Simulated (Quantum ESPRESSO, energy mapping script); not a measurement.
# MnSe: J from the energies of magnetic orders, part 2 of 3

How strongly do the moments of MnSe couple under PBE+U (4 eV), QE, GBRV? The plan is to run several orders and fit a Heisenberg model.

PBE with U = 4 eV on Mn d, ortho-atomic projectors; plane waves, U on orthogonalised atomic orbitals unless named otherwise, collinear spin, no spin–orbit coupling.

So far. Step 3 (Order 1: parallel, cell A of 4 atoms): The run ends ferromagnetic.

The database entry behind the starting cell differs from later determinations by our own check (about 0.4 % short), so it need not match the best structure at ambient conditions.

**4. Run 2 (compensated +−; cell A, 4 atoms)**

Level of this step: PBE with U = 4 eV on Mn d, ortho-atomic projectors, GBRV potentials (Quantum ESPRESSO).

This order reverses 6 of the 12 neighbours at 3.85 Å, 6 of the 6 neighbours at 5.44 Å and 12 of the 24 neighbours at 6.66 Å, counted for an average magnetic atom.

Contents of pw.in:

```
&control
  calculation = 'scf'
  prefix = 'pw'
  outdir = './tmp/'
  pseudo_dir = './pseudo/'
  verbosity = 'low'
/
&system
  ibrav = 0
  nat = 4
  ntyp = 3
  ecutwfc = 45
  ecutrho = 360
  nbnd = 33
  occupations = 'smearing'
  smearing = 'fd'
  degauss = 0.00367493
  nspin = 2
  starting_magnetization(1) = 0.3000
  starting_magnetization(2) = -0.3000
/
&electrons
  conv_thr = 1.0e-08
  electron_maxstep = 120
  mixing_beta = 0.3
  mixing_mode = 'plain'
/
ATOMIC_SPECIES
  Mn1 54.9380 Mn.upf
  Mn2 54.9380 Mn.upf
  Se 78.9710 Se.upf
CELL_PARAMETERS angstrom
  0.00000000 -2.72000000 -2.72000000
  -2.72000000 0.00000000 -2.72000000
  2.72000000 2.72000000 -5.44000000
ATOMIC_POSITIONS crystal
  Mn1 0.50000000 0.50000000 0.50000000
  Mn2 0.00000000 0.00000000 0.00000000
  Se 0.75000000 0.75000000 0.75000000
  Se 0.25000000 0.25000000 0.25000000
K_POINTS automatic
  6 6 6 0 0 0
HUBBARD {ortho-atomic}
U Mn1-3d 4
U Mn2-3d 4
```

On the command line:

```console
OMP_NUM_THREADS=1 mpirun -n 4 pw.x -nk 4 -in pw.in > pw.out
```

Log:

```text
[banner, memory and clock lines left out]
Program PWSCF v.7.5 starts
[...]
unit-cell volume          =     543.2044 (a.u.)^3
     number of atoms/cell      =            4
[...]
number of electrons       =        42.00
     number of Kohn-Sham states=           33
     kinetic-energy cutoff     =      45.0000  Ry
     charge density cutoff     =     360.0000  Ry
     scf convergence threshold =      1.0E-08
[...]
Exchange-correlation= SLA  PW   PBE  PBE
[...]
Hubbard projectors: ortho-atomic
     Hubbard parameters of DFT+U (Dudarev formulation) in eV:
[...]
atomic species   magnetization
[...]
12 Sym. Ops., with inversion, found
[...]
number of k points=    32  Fermi-Dirac smearing, width (Ry)=  0.0037
[...]
Number of occupied Hubbard levels =   10.0000
     Atomic wfc used for Hubbard projectors are orthogonalized
[...]
iteration #  1     ecut=    45.00 Ry     beta= 0.30
[...]
Number of occupied Hubbard levels =   10.0572
     total energy              =    -509.45211455 Ry
     estimated scf accuracy    <       0.91179902 Ry
     total magnetization       =     0.00 Bohr mag/cell
     absolute magnetization    =     9.46 Bohr mag/cell
     iteration #  2     ecut=    45.00 Ry     beta= 0.30
[...]
total energy              =    -509.60378998 Ry
     estimated scf accuracy    <       0.04587491 Ry
     total magnetization       =    -0.00 Bohr mag/cell
     absolute magnetization    =     9.50 Bohr mag/cell
     iteration #  3     ecut=    45.00 Ry     beta= 0.30
[...]
total energy              =    -509.62163880 Ry
     estimated scf accuracy    <       0.01804659 Ry
     total magnetization       =     0.00 Bohr mag/cell
     absolute magnetization    =     9.48 Bohr mag/cell
[...]
total energy              =    -509.62426265 Ry
[...]
iteration # 12     ecut=    45.00 Ry     beta= 0.30
[...]
total energy              =    -509.62426267 Ry
     estimated scf accuracy    <       0.00000002 Ry
     total magnetization       =     0.00 Bohr mag/cell
     absolute magnetization    =     9.49 Bohr mag/cell
     iteration # 13     ecut=    45.00 Ry     beta= 0.30
[...]
Magnetic moment per site  (integrated on atomic sphere of radius R)
     atom   1 (R=0.292)  charge= 13.3084  magn=  4.4774
     atom   2 (R=0.292)  charge= 13.3084  magn= -4.4775
     atom   3 (R=0.292)  charge=  4.4121  magn= -0.0000
[...]
18.5538
          k = 0.0589 0.0589-0.0589 (  2782 PWs)   bands (ev):
[...]
18.4834
          k = 0.1179 0.1179-0.1179 (  2786 PWs)   bands (ev):
[...]
17.8991
          k =-0.1768-0.1768 0.1768 (  2756 PWs)   bands (ev):
[...]
k =-0.1768 0.0589-0.0589 (  2783 PWs)   bands (ev):
[...]
k =-0.1179 0.1179-0.1179 (  2771 PWs)   bands (ev):
[...]
k =-0.0589 0.1768-0.1768 (  2763 PWs)   bands (ev):
[...]
k =-0.3536-0.1179 0.1179 (  2756 PWs)   bands (ev):
[...]
k =-0.2946-0.0589 0.0589 (  2757 PWs)   bands (ev):
[...]
k = 0.5303-0.1768 0.1768 (  2766 PWs)   bands (ev):
[...]
k = 0.5893-0.1179 0.1179 (  2762 PWs)   bands (ev):
[...]
[... cut ...]
[...]
k = 0.4714-0.4714 0.2357 (  2762 PWs)   bands (ev):
[...]
k = 0.5303-0.4125-0.0589 (  2772 PWs)   bands (ev):
[...]
------ SPIN DOWN ----------
          k = 0.0000 0.0000-0.0000 (  2791 PWs)   bands (ev):
[...]
k = 0.0589 0.0589-0.0589 (  2782 PWs)   bands (ev):
[...]
k = 0.1179 0.1179-0.1179 (  2786 PWs)   bands (ev):
[...]
k =-0.2357 0.2357-0.2357 (  2777 PWs)   bands (ev):
[...]
k =-0.4714-0.0000 0.0000 (  2760 PWs)   bands (ev):
[...]
k =-0.4125 0.0589-0.0589 (  2762 PWs)   bands (ev):
[...]
k =-0.2946-0.0589-0.1768 (  2759 PWs)   bands (ev):
[...]
k =-0.2357-0.0000-0.2357 (  2772 PWs)   bands (ev):
[...]
k =-0.4714-0.2357 0.0000 (  2764 PWs)   bands (ev):
[...]
k =-0.4125-0.1768-0.0589 (  2776 PWs)   bands (ev):
[...]
k = 0.5303-0.4125 0.1768 (  2769 PWs)   bands (ev):
[...]
k = 0.4714-0.4714 0.0000 (  2782 PWs)   bands (ev):
[...]
17.8634
          k = 0.5303-0.4125-0.0589 (  2772 PWs)   bands (ev):
[...]
5.2475   5.7164   5.9546   7.4511   7.8222  11.4629  12.1267  12.4399
    12.4678  12.6250  13.7711  13.8598  15.9313  16.2419  17.6045  17.6257
    17.9093
     the Fermi energy is     9.8163 ev
!    total energy              =    -509.62426269 Ry
     estimated scf accuracy    <          1.4E-09 Ry
     smearing contrib. (-TS)   =      -0.00000000 Ry
     internal energy E=F+TS    =    -509.62426268 Ry
     The total energy is F=E-TS. E is the sum of the following terms:
     one-electron contribution =    -280.16922184 Ry
     hartree contribution      =     154.45919670 Ry
     xc contribution           =    -113.03287039 Ry
     ewald contribution        =    -270.97003916 Ry
     Hubbard energy            =       0.08867200 Ry
     total magnetization       =     0.00 Bohr mag/cell
     absolute magnetization    =     9.49 Bohr mag/cell
     convergence has been achieved in  13 iterations
```

Elapsed: 32 s, on 4 MPI ranks of Arm Neoverse V2, shared host; peak memory 0.5 GiB.

Spin moment in the sphere by atom:

| atom | spin moment in the sphere (μB) |
| --- | --- |
| Mn1 | 4.48 |
| Mn2 | -4.48 |
| Se3 | 0.00 |
| Se4 | 0.00 |

The run ends antiferromagnetic, 43.97 meV a magnetic atom below the parallel order of its cell.

**5. Run 3 (parallel; cell B, 4 atoms)**

The parallel order again, as the reference for this cell.

This run holds the same structure in another cell (c 6.663 → 5.440 Å, α 73.2 → 90.0°, β 73.2 → 90.0°, γ 60.0 → 90.0°).

Contents of pw.in:

```
&control
  calculation = 'scf'
  prefix = 'pw'
  outdir = './tmp/'
  pseudo_dir = './pseudo/'
  verbosity = 'low'
/
&system
  ibrav = 0
  nat = 4
  ntyp = 2
  ecutwfc = 45
  ecutrho = 360
  nbnd = 38
  occupations = 'smearing'
  smearing = 'fd'
  degauss = 0.00367493
  nspin = 2
  starting_magnetization(1) = 0.3000
/
&electrons
  conv_thr = 1.0e-08
  electron_maxstep = 120
  mixing_beta = 0.3
  mixing_mode = 'plain'
/
ATOMIC_SPECIES
  Mn 54.9380 Mn.upf
  Se 78.9710 Se.upf
CELL_PARAMETERS angstrom
  0.00000000 -2.72000000 -2.72000000
  0.00000000 2.72000000 -2.72000000
  5.44000000 0.00000000 0.00000000
ATOMIC_POSITIONS crystal
  Mn 0.50000000 0.50000000 0.50000000
  Mn 0.00000000 0.00000000 0.00000000
  Se 0.50000000 0.50000000 0.00000000
  Se 0.00000000 0.00000000 0.50000000
K_POINTS automatic
  6 6 4 0 0 0
HUBBARD {ortho-atomic}
U Mn-3d 4
```

Log:

```text
[banner, memory and clock lines left out]
Program PWSCF v.7.5 starts
[...]
unit-cell volume          =     543.2044 (a.u.)^3
     number of atoms/cell      =            4
[...]
number of electrons       =        42.00
     number of Kohn-Sham states=           38
     kinetic-energy cutoff     =      45.0000  Ry
     charge density cutoff     =     360.0000  Ry
[...]
The total energy is F=E-TS. E is the sum of the following terms:
     one-electron contribution =    -279.94287572 Ry
     hartree contribution      =     154.26422861 Ry
     xc contribution           =    -113.04693868 Ry
     ewald contribution        =    -270.97003916 Ry
     Hubbard energy            =       0.07774105 Ry
     total magnetization       =    10.00 Bohr mag/cell
     absolute magnetization    =    10.00 Bohr mag/cell
     convergence has been achieved in  11 iterations
[key lines of the parts left out:]
!    total energy              =    -509.61799898 Ry
the Fermi energy is     9.7518 ev
```

It took 26 s on 4 MPI ranks; peak memory 0.64 GiB; 1.7 min of CPU time.

The run ends ferromagnetic. For each magnetic atom its energy differs from the parallel run of the first cell by -0.96 meV, an error that one common reference would have brought in.

**6. Compensated +− start in cell B (4 atoms)**

This order reverses 8 of the 12 neighbours at 3.85 Å, 0 of the 6 neighbours at 5.44 Å and 16 of the 24 neighbours at 6.66 Å, counted for an average magnetic atom.

pw.in, as its differences from that of step 5:

```diff
@@ -10,6 +10,6 @@
   nat = 4
-  ntyp = 2
+  ntyp = 3
   ecutwfc = 45
   ecutrho = 360
-  nbnd = 38
+  nbnd = 33
   occupations = 'smearing'
@@ -19,2 +19,3 @@
   starting_magnetization(1) = 0.3000
+  starting_magnetization(2) = -0.3000
 /
@@ -27,3 +28,4 @@
 ATOMIC_SPECIES
-  Mn 54.9380 Mn.upf
+  Mn1 54.9380 Mn.upf
+  Mn2 54.9380 Mn.upf
   Se 78.9710 Se.upf
@@ -34,4 +36,4 @@
 ATOMIC_POSITIONS crystal
-  Mn 0.50000000 0.50000000 0.50000000
-  Mn 0.00000000 0.00000000 0.00000000
+  Mn1 0.50000000 0.50000000 0.50000000
+  Mn2 0.00000000 0.00000000 0.00000000
   Se 0.50000000 0.50000000 0.00000000
@@ -41,2 +43,3 @@
 HUBBARD {ortho-atomic}
-U Mn-3d 4
+U Mn1-3d 4
+U Mn2-3d 4
```

Log:

```text
[banner, memory and clock lines left out]
Program PWSCF v.7.5 starts
[...]
unit-cell volume          =     543.2044 (a.u.)^3
     number of atoms/cell      =            4
[...]
number of electrons       =        42.00
     number of Kohn-Sham states=           33
     kinetic-energy cutoff     =      45.0000  Ry
     charge density cutoff     =     360.0000  Ry
[...]
The total energy is F=E-TS. E is the sum of the following terms:
     one-electron contribution =    -279.96157991 Ry
     hartree contribution      =     154.26861289 Ry
     xc contribution           =    -113.03781228 Ry
     ewald contribution        =    -270.97003916 Ry
     Hubbard energy            =       0.08093536 Ry
     total magnetization       =    -0.00 Bohr mag/cell
     absolute magnetization    =     9.76 Bohr mag/cell
     convergence has been achieved in  12 iterations
[key lines of the parts left out:]
!    total energy              =    -509.61995918 Ry
the Fermi energy is     9.7205 ev
```

Wall time 27 s (4 MPI ranks); peak memory 0.62 GiB.

The run ends antiferromagnetic, 13.47 meV a magnetic atom below the parallel order of its cell.

**7. Order 5: parallel, cell C of 6 atoms**

A new cell needs its own zero of energy.

Contents of pw.in:

```
&control
  calculation = 'scf'
  prefix = 'pw'
  outdir = './tmp/'
  pseudo_dir = './pseudo/'
  verbosity = 'low'
/
&system
  ibrav = 0
  nat = 6
  ntyp = 2
  ecutwfc = 45
  ecutrho = 360
  nbnd = 54
  occupations = 'smearing'
  smearing = 'fd'
  degauss = 0.00367493
  nspin = 2
  starting_magnetization(1) = 0.3000
/
&electrons
  conv_thr = 1.5e-08
  electron_maxstep = 120
  mixing_beta = 0.3
  mixing_mode = 'plain'
/
ATOMIC_SPECIES
  Mn 54.9380 Mn.upf
  Se 78.9710 Se.upf
CELL_PARAMETERS angstrom
  0.00000000 2.72000000 2.72000000
  0.00000000 2.72000000 -2.72000000
  -8.16000000 -2.72000000 0.00000000
ATOMIC_POSITIONS crystal
  Mn 0.00000000 0.00000000 0.00000000
  Mn 0.33333333 0.33333333 0.66666667
  Mn 0.66666667 0.66666667 0.33333333
  Se 0.83333333 0.83333333 0.66666667
  Se 0.16666667 0.16666667 0.33333333
  Se 0.50000000 0.50000000 0.00000000
K_POINTS automatic
  6 6 6 0 0 0
HUBBARD {ortho-atomic}
U Mn-3d 4
```

Log:

```text
[banner, memory and clock lines left out]
Program PWSCF v.7.5 starts
[...]
unit-cell volume          =     814.8066 (a.u.)^3
     number of atoms/cell      =            6
[...]
number of electrons       =        63.00
     number of Kohn-Sham states=           54
     kinetic-energy cutoff     =      45.0000  Ry
     charge density cutoff     =     360.0000  Ry
[...]
The total energy is F=E-TS. E is the sum of the following terms:
     one-electron contribution =    -419.91602770 Ry
     hartree contribution      =     231.39859054 Ry
     xc contribution           =    -169.57102938 Ry
     ewald contribution        =    -406.45505874 Ry
     Hubbard energy            =       0.11659836 Ry
     total magnetization       =    15.00 Bohr mag/cell
     absolute magnetization    =    15.00 Bohr mag/cell
     convergence has been achieved in  11 iterations
[key lines of the parts left out:]
!    total energy              =    -764.42703504 Ry
the Fermi energy is     9.7659 ev
```

Wall time 63 s (4 MPI ranks); peak memory 0.96 GiB; 4.2 min of CPU time.

The run ends ferromagnetic. For each magnetic atom its energy differs from the parallel run of the first cell by -1.28 meV, an error that one common reference would have brought in.

**8. Uncompensated ++− start in cell C (6 atoms)**

This order reverses 5.33 of the 12 neighbours at 3.85 Å, 1.33 of the 6 neighbours at 5.44 Å and 16 of the 24 neighbours at 6.66 Å, counted for an average magnetic atom.

pw.in, as its differences from that of step 7:

```diff
@@ -10,6 +10,6 @@
   nat = 6
-  ntyp = 2
+  ntyp = 3
   ecutwfc = 45
   ecutrho = 360
-  nbnd = 54
+  nbnd = 49
   occupations = 'smearing'
@@ -19,2 +19,3 @@
   starting_magnetization(1) = 0.3000
+  starting_magnetization(2) = -0.3000
 /
@@ -27,3 +28,4 @@
 ATOMIC_SPECIES
-  Mn 54.9380 Mn.upf
+  Mn1 54.9380 Mn.upf
+  Mn2 54.9380 Mn.upf
   Se 78.9710 Se.upf
@@ -34,5 +36,5 @@
 ATOMIC_POSITIONS crystal
-  Mn 0.00000000 0.00000000 0.00000000
-  Mn 0.33333333 0.33333333 0.66666667
-  Mn 0.66666667 0.66666667 0.33333333
+  Mn1 0.00000000 0.00000000 0.00000000
+  Mn1 0.33333333 0.33333333 0.66666667
+  Mn2 0.66666667 0.66666667 0.33333333
   Se 0.83333333 0.83333333 0.66666667
@@ -43,2 +45,3 @@
 HUBBARD {ortho-atomic}
-U Mn-3d 4
+U Mn1-3d 4
+U Mn2-3d 4
```

Log:

```text
[banner, memory and clock lines left out]
Program PWSCF v.7.5 starts
[...]
unit-cell volume          =     814.8066 (a.u.)^3
     number of atoms/cell      =            6
[...]
number of electrons       =        63.00
     number of Kohn-Sham states=           49
     kinetic-energy cutoff     =      45.0000  Ry
     charge density cutoff     =     360.0000  Ry
[...]
The total energy is F=E-TS. E is the sum of the following terms:
     one-electron contribution =    -420.02739060 Ry
     hartree contribution      =     231.48353345 Ry
     xc contribution           =    -169.55681637 Ry
     ewald contribution        =    -406.45505874 Ry
     Hubbard energy            =       0.12382411 Ry
     total magnetization       =     5.00 Bohr mag/cell
     absolute magnetization    =    14.60 Bohr mag/cell
     convergence has been achieved in  12 iterations
[key lines of the parts left out:]
!    total energy              =    -764.43191093 Ry
the Fermi energy is     9.8845 ev
```

The job ended after 80 s (4 MPI ranks; peak memory 0.95 GiB).

The run ends ferrimagnetic, 22.35 meV a magnetic atom below the parallel order of its cell.

**9. Parallel start in cell D (6 atoms)**

A new cell needs its own zero of energy.

This run holds the same structure in another cell (c 8.601 → 9.422 Å, α 102.9 → 90.0°, β 102.9 → 90.0°, γ 90.0 → 120.0°).

Contents of pw.in:

```
&control
  calculation = 'scf'
  prefix = 'pw'
  outdir = './tmp/'
  pseudo_dir = './pseudo/'
  verbosity = 'low'
/
&system
  ibrav = 0
  nat = 6
  ntyp = 2
  ecutwfc = 45
  ecutrho = 360
  nbnd = 54
  occupations = 'smearing'
  smearing = 'fd'
  degauss = 0.00367493
  nspin = 2
  starting_magnetization(1) = 0.3000
/
&electrons
  conv_thr = 1.5e-08
  electron_maxstep = 120
  mixing_beta = 0.3
  mixing_mode = 'plain'
/
ATOMIC_SPECIES
  Mn 54.9380 Mn.upf
  Se 78.9710 Se.upf
CELL_PARAMETERS angstrom
  0.00000000 2.72000000 2.72000000
  -2.72000000 0.00000000 -2.72000000
  -5.44000000 -5.44000000 5.44000000
ATOMIC_POSITIONS crystal
  Mn 0.00000000 0.00000000 0.00000000
  Mn 0.33333333 0.66666667 0.66666667
  Mn 0.66666667 0.33333333 0.33333333
  Se 0.66666667 0.33333333 0.83333333
  Se 0.00000000 0.00000000 0.50000000
  Se 0.33333333 0.66666667 0.16666667
K_POINTS automatic
  6 6 3 0 0 0
HUBBARD {ortho-atomic}
U Mn-3d 4
```

Log:

```text
[banner, memory and clock lines left out]
Program PWSCF v.7.5 starts
[...]
unit-cell volume          =     814.8066 (a.u.)^3
     number of atoms/cell      =            6
[...]
number of electrons       =        63.00
     number of Kohn-Sham states=           54
     kinetic-energy cutoff     =      45.0000  Ry
     charge density cutoff     =     360.0000  Ry
[...]
The total energy is F=E-TS. E is the sum of the following terms:
     one-electron contribution =    -419.91685434 Ry
     hartree contribution      =     231.40002148 Ry
     xc contribution           =    -169.57134484 Ry
     ewald contribution        =    -406.45505874 Ry
     Hubbard energy            =       0.11662353 Ry
     total magnetization       =    15.00 Bohr mag/cell
     absolute magnetization    =    15.00 Bohr mag/cell
     convergence has been achieved in  11 iterations
[key lines of the parts left out:]
!    total energy              =    -764.42677601 Ry
the Fermi energy is     9.7518 ev
```

The job ended after 43 s (4 MPI ranks; peak memory 0.7 GiB; 2.9 min of CPU time).

The run ends ferromagnetic. For each magnetic atom its energy differs from the parallel run of the first cell by 0.02 meV, an error that one common reference would have brought in.

**10. Run 8 (uncompensated ++−; cell D, 6 atoms)**

This order reverses 4 of the 12 neighbours at 3.85 Å, 4 of the 6 neighbours at 5.44 Å and 12 of the 24 neighbours at 6.66 Å, counted for an average magnetic atom.

pw.in, as its differences from that of step 9:

```diff
@@ -10,6 +10,6 @@
   nat = 6
-  ntyp = 2
+  ntyp = 3
   ecutwfc = 45
   ecutrho = 360
-  nbnd = 54
+  nbnd = 49
   occupations = 'smearing'
@@ -19,2 +19,3 @@
   starting_magnetization(1) = 0.3000
+  starting_magnetization(2) = -0.3000
 /
@@ -27,3 +28,4 @@
 ATOMIC_SPECIES
-  Mn 54.9380 Mn.upf
+  Mn1 54.9380 Mn.upf
+  Mn2 54.9380 Mn.upf
   Se 78.9710 Se.upf
@@ -34,5 +36,5 @@
 ATOMIC_POSITIONS crystal
-  Mn 0.00000000 0.00000000 0.00000000
-  Mn 0.33333333 0.66666667 0.66666667
-  Mn 0.66666667 0.33333333 0.33333333
+  Mn1 0.00000000 0.00000000 0.00000000
+  Mn1 0.33333333 0.66666667 0.66666667
+  Mn2 0.66666667 0.33333333 0.33333333
   Se 0.66666667 0.33333333 0.83333333
@@ -43,2 +45,3 @@
 HUBBARD {ortho-atomic}
-U Mn-3d 4
+U Mn1-3d 4
+U Mn2-3d 4
```

Log:

```text
[banner, memory and clock lines left out]
Program PWSCF v.7.5 starts
[...]
unit-cell volume          =     814.8066 (a.u.)^3
     number of atoms/cell      =            6
[...]
number of electrons       =        63.00
     number of Kohn-Sham states=           49
     kinetic-energy cutoff     =      45.0000  Ry
     charge density cutoff     =     360.0000  Ry
[...]
The total energy is F=E-TS. E is the sum of the following terms:
     one-electron contribution =    -420.16862268 Ry
     hartree contribution      =     231.61239267 Ry
     xc contribution           =    -169.55285287 Ry
     ewald contribution        =    -406.45505874 Ry
     Hubbard energy            =       0.12928557 Ry
     total magnetization       =     5.00 Bohr mag/cell
     absolute magnetization    =    14.44 Bohr mag/cell
     convergence has been achieved in  12 iterations
[key lines of the parts left out:]
!    total energy              =    -764.43485627 Ry
the Fermi energy is     9.7928 ev
```

Elapsed: 54 s, on 4 MPI ranks; peak memory 0.86 GiB.

The run ends ferrimagnetic, 37.02 meV a magnetic atom below the parallel order of its cell.

(Continued in part 3 of 3.)

[Logs and program files are shortened in this print: banners, set-up blocks, solver, clock and traceback lines can be left out without a mark of their own.]

[Logs are printed without paths, hosts, clocks, repeated set-up lines and the standing remarks that a program may print on its own settings, such as how far it seeks lower states.]

[Hosts, paths, dates, database ids (printed as entryN), source tags and the programs' standing remarks are cut or masked in the printed files.]

[Where a cell is said to come from a database of computed structures, the database is the Materials Project.]
